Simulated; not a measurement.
# PrP: parallel and opposed starts

Does PrP prefer parallel or opposed moments?

Main program and level: unnamed code; PBE with U = 6 eV on Pr f; plane-wave spin-polarised DFT, collinear, default PAW files, self-consistent single point.

Most raw output is cut from this account.

In doubt: a part-filled 4f shell, where there is one, can sit in one of many states (steps 2, 3, 4), so energies may not be the lowest and differences between runs may mislead; couplings from runs with rigid moments are approximate, which bears on exchange couplings and what follows from them; derivatives with an open 4f shell can jump between states (in some of the runs), which bears on exchange couplings and what follows from them.

### 1. The starting structure

The structure is cubic, space group Fm-3m (No. 225). Conventional cell: a = 5.880 Å, b = 5.880 Å, c = 5.880 Å, α = 90.00°, β = 90.00°, γ = 90.00°. Nearest to Pr lie 6 P at 2.94 Å. P has 6 Pr at 2.94 Å nearest. Farther neighbours are not listed.

### 2. Run 1 (ferro +)

The first start has every moment pointing the same way.

input.yaml

```yaml
crystal:
  lattice:
    - [0.0, 2.94, 2.94]
    - [2.94, 0.0, 2.94]
    - [2.94, 2.94, 0.0]
  atoms:
    - { symbol: Pr, position: [0.5, 0.5, 0.5], spin: 2.0 }
    - { symbol: P, position: [0.0, 0.0, 0.0] }
magnetization:
  spin_polarized: true
kpoints:
  mp_grid: { grid: [14, 14, 14] }
hamiltonian:
  xc: pbe
  hubbard: { sites: [{ species: Pr, l: f, u_eff: 6.0 }] }
scf:
  occupations: { method: fermi_dirac, width: 0.05 }
  lower_state_search: "off"
checkpoint:
  write: ground.run
  compress: false
  write_wavefunctions: false
  write_every: 100000
```

Launch:

```sh
dft run input.yaml --threads 2 --pin off --max-ram 5120MiB --backend cpu --events-out ev --progress --plain --runs-dir out
```

The job ended after 16 s (2 threads of Arm Neoverse V2, shared host; peak memory 0.47 GiB; 31 s of CPU time).

Site moment by atom:

| atom | site moment (μB) |
| --- | --- |
| Pr1 | 2.21 |
| P2 | -0.16 |

The run ends ferromagnetic, with moments up to 2.21 μB.

### 3. Order 2, typed as antiferro q=(0,0,1/2) +−

Wavevectors q are in fractions of the reciprocal vectors of the first cell as typed.

Opposed moments come next; the k mesh has the same density, so that energies compare.

This order needs a doubled cell of 4 atoms.

input.yaml, the sections that differ from step 2:

```yaml
crystal:
  lattice:
    - [0.0, 2.94, 2.94]
    - [2.94, 0.0, 2.94]
    - [5.88, 5.88, 0.0]
  atoms:
    - { symbol: Pr, position: [0.5, 0.5, 0.25], spin: 2.0 }
    - { symbol: Pr, position: [0.5, 0.5, 0.75], spin: -2.0 }
    - { symbol: P, position: [0.0, 0.0, 0.0] }
    - { symbol: P, position: [0.0, 0.0, 0.5] }
kpoints:
  mp_grid: { grid: [14, 14, 7] }
# magnetization, hamiltonian, scf, checkpoint: as in step 2
```

Run time: 40 s. Hardware: 2 threads; peak memory 1.1 GiB.

Site moment by atom:

| atom | site moment (μB) |
| --- | --- |
| Pr1 | 1.97 |
| Pr2 | -1.97 |
| P3 | 0.00 |
| P4 | 0.00 |

The run ends antiferromagnetic, with moments up to 1.97 μB, 755 meV an atom below the first run in free energy.

### 4. Start 3: antiferro q=(0,1/2,1/2) +−

The density is converged from the given moments; the state reached depends on that start.

The cell is doubled to 4 atoms to hold this order.

This run holds the same structure in another cell (b 4.158 → 8.316 Å, c 8.316 → 7.201 Å, α 60.0 → 30.0°, β 60.0 → 54.7°).

input.yaml, the sections that differ from step 3:

```yaml
crystal:
  lattice:
    - [0.0, 2.94, 2.94]
    - [5.88, 0.0, 5.88]
    - [5.88, 2.94, 2.94]
  atoms:
    - { symbol: Pr, position: [0.5, 0.0, 0.5], spin: 2.0 }
    - { symbol: Pr, position: [0.5, 0.5, 0.5], spin: -2.0 }
    - { symbol: P, position: [0.0, 0.0, 0.0] }
    - { symbol: P, position: [0.0, 0.5, 0.0] }
kpoints:
  mp_grid: { grid: [14, 7, 14] }
# magnetization, hamiltonian, scf, checkpoint: as in step 3
```

Elapsed: 54 s, on 2 threads; peak memory 1 GiB; 1.8 min of CPU time.

Site moment by atom:

| atom | site moment (μB) |
| --- | --- |
| Pr1 | 2.08 |
| Pr2 | -2.08 |
| P3 | 0.04 |
| P4 | -0.04 |

The run ends antiferromagnetic, with moments up to 2.08 μB, 89.3 meV an atom below the first run in free energy.

### 5. Energies of the orders

Lowest of the starts tried; no proof of the ground state. Ranking, by row:

| typed order | final state | order kept | energy over the lowest (meV an atom) | energy (meV a magnetic atom) | largest moment (μB) | net moment (μB a cell) | atoms |
| --- | --- | --- | --- | --- | --- | --- | --- |
| antiferro q=(0,0,1/2) +- | antiferromagnetic | yes | 0 | 0 | 1.968 | 0 | 4 |
| antiferro q=(0,1/2,1/2) +- | antiferromagnetic | yes | 665.4 | 1331 | 2.082 | 0 | 4 |
| ferro + | ferromagnetic | yes | 754.7 | 1509 | 2.214 | 2.111 | 2 |

### 6. Against a Heisenberg model

Couplings from a run on the lowest state (rigid moments), the nearest shells, then any above a tenth of the largest J:

| pair | distance (Å) | mean J (meV) | range within the shell (meV) |
| --- | --- | --- | --- |
| Pr–Pr | 4.16 | 0.175 | 0.012 |
| Pr–Pr | 5.88 | 0.0929 | 0 |
| Pr–Pr | 7.20 | -0.00169 | 0.010 |
| Pr–Pr | 8.32 | 0.0303 | 0.011 |
| Pr–Pr | 9.30 | 0.0134 | 0.0058 |
| Pr–Pr | 10.18 | -0.00139 | 0 |

With E = −Σ J e·e over ordered pairs, summed pair by pair out to 11.00 Å, the orders cost (meV a magnetic atom):

| typed order | self-consistent | from the couplings |
| --- | --- | --- |
| antiferro q=(0,0,1/2) +- | 0.0 | 0.0 |
| antiferro q=(0,1/2,1/2) +- | 1330.8 | -0.4 |
| ferro + | 1509.3 | -3.3 |

### 7. Results

```
lowest state found                : antiferromagnetic (typed antiferro q=(0,0,1/2) +−)
largest site moment in that state : 1.97 μB
net moment a cell in that state   : 0 μB
next state                        : antiferromagnetic, 1331 meV a magnetic atom higher
```

In words: Of the runs that finished, the antiferromagnetic state from the start «antiferro q=(0,0,1/2) +−» lies lowest, with moments up to 1.97 μB, 1331 meV a magnetic atom below the next, another antiferromagnetic state. A coupling run on the lowest state with moments reads a negative rotation (-5.9 meV a cell at q = (0.00, 0.00, 0.00) of its cell, a point of a coarse mesh), so another order, collinear or not, may lie lower; for orders in the ranking the self-consistent energies outweigh this reading. The couplings rank the orders otherwise than the self-consistent runs; why was not tested.

What this leaves open: Only free energies at a smearing of 0.05 eV are compared; with states at the Fermi level the differences shift at zero width. Only 3 distinct collinear end states were compared; further patterns, canted and longer-period orders are not in the ranking. The cell is a database entry; whether it is the phase that this substance takes at low temperature was not checked, so the results belong to this structure alone. The program's own search for lower states was off in the run that this rests on. The orders lie much further apart than the couplings allow: they ended in unlike orbital states under U, so the ranking is not one of magnetic orders alone and the state may not be the lowest. Open f shells have many stationary orbital fillings and no spin–orbit coupling acts here, so the state need not be the lowest and spin-only moments miss the orbital part.

[Logs and program files are shortened in this print: banners, set-up blocks, solver, clock and traceback lines can be left out without a mark of their own.]

[Logs are printed without paths, hosts, clocks, repeated set-up lines and the standing remarks that a program may print on its own settings, such as how far it seeks lower states.]

[Hosts, paths, dates, database ids (printed as entryN), source tags and the programs' standing remarks are cut or masked in the printed files.]

[Where a cell is said to come from a database of computed structures, the database is the Materials Project.]
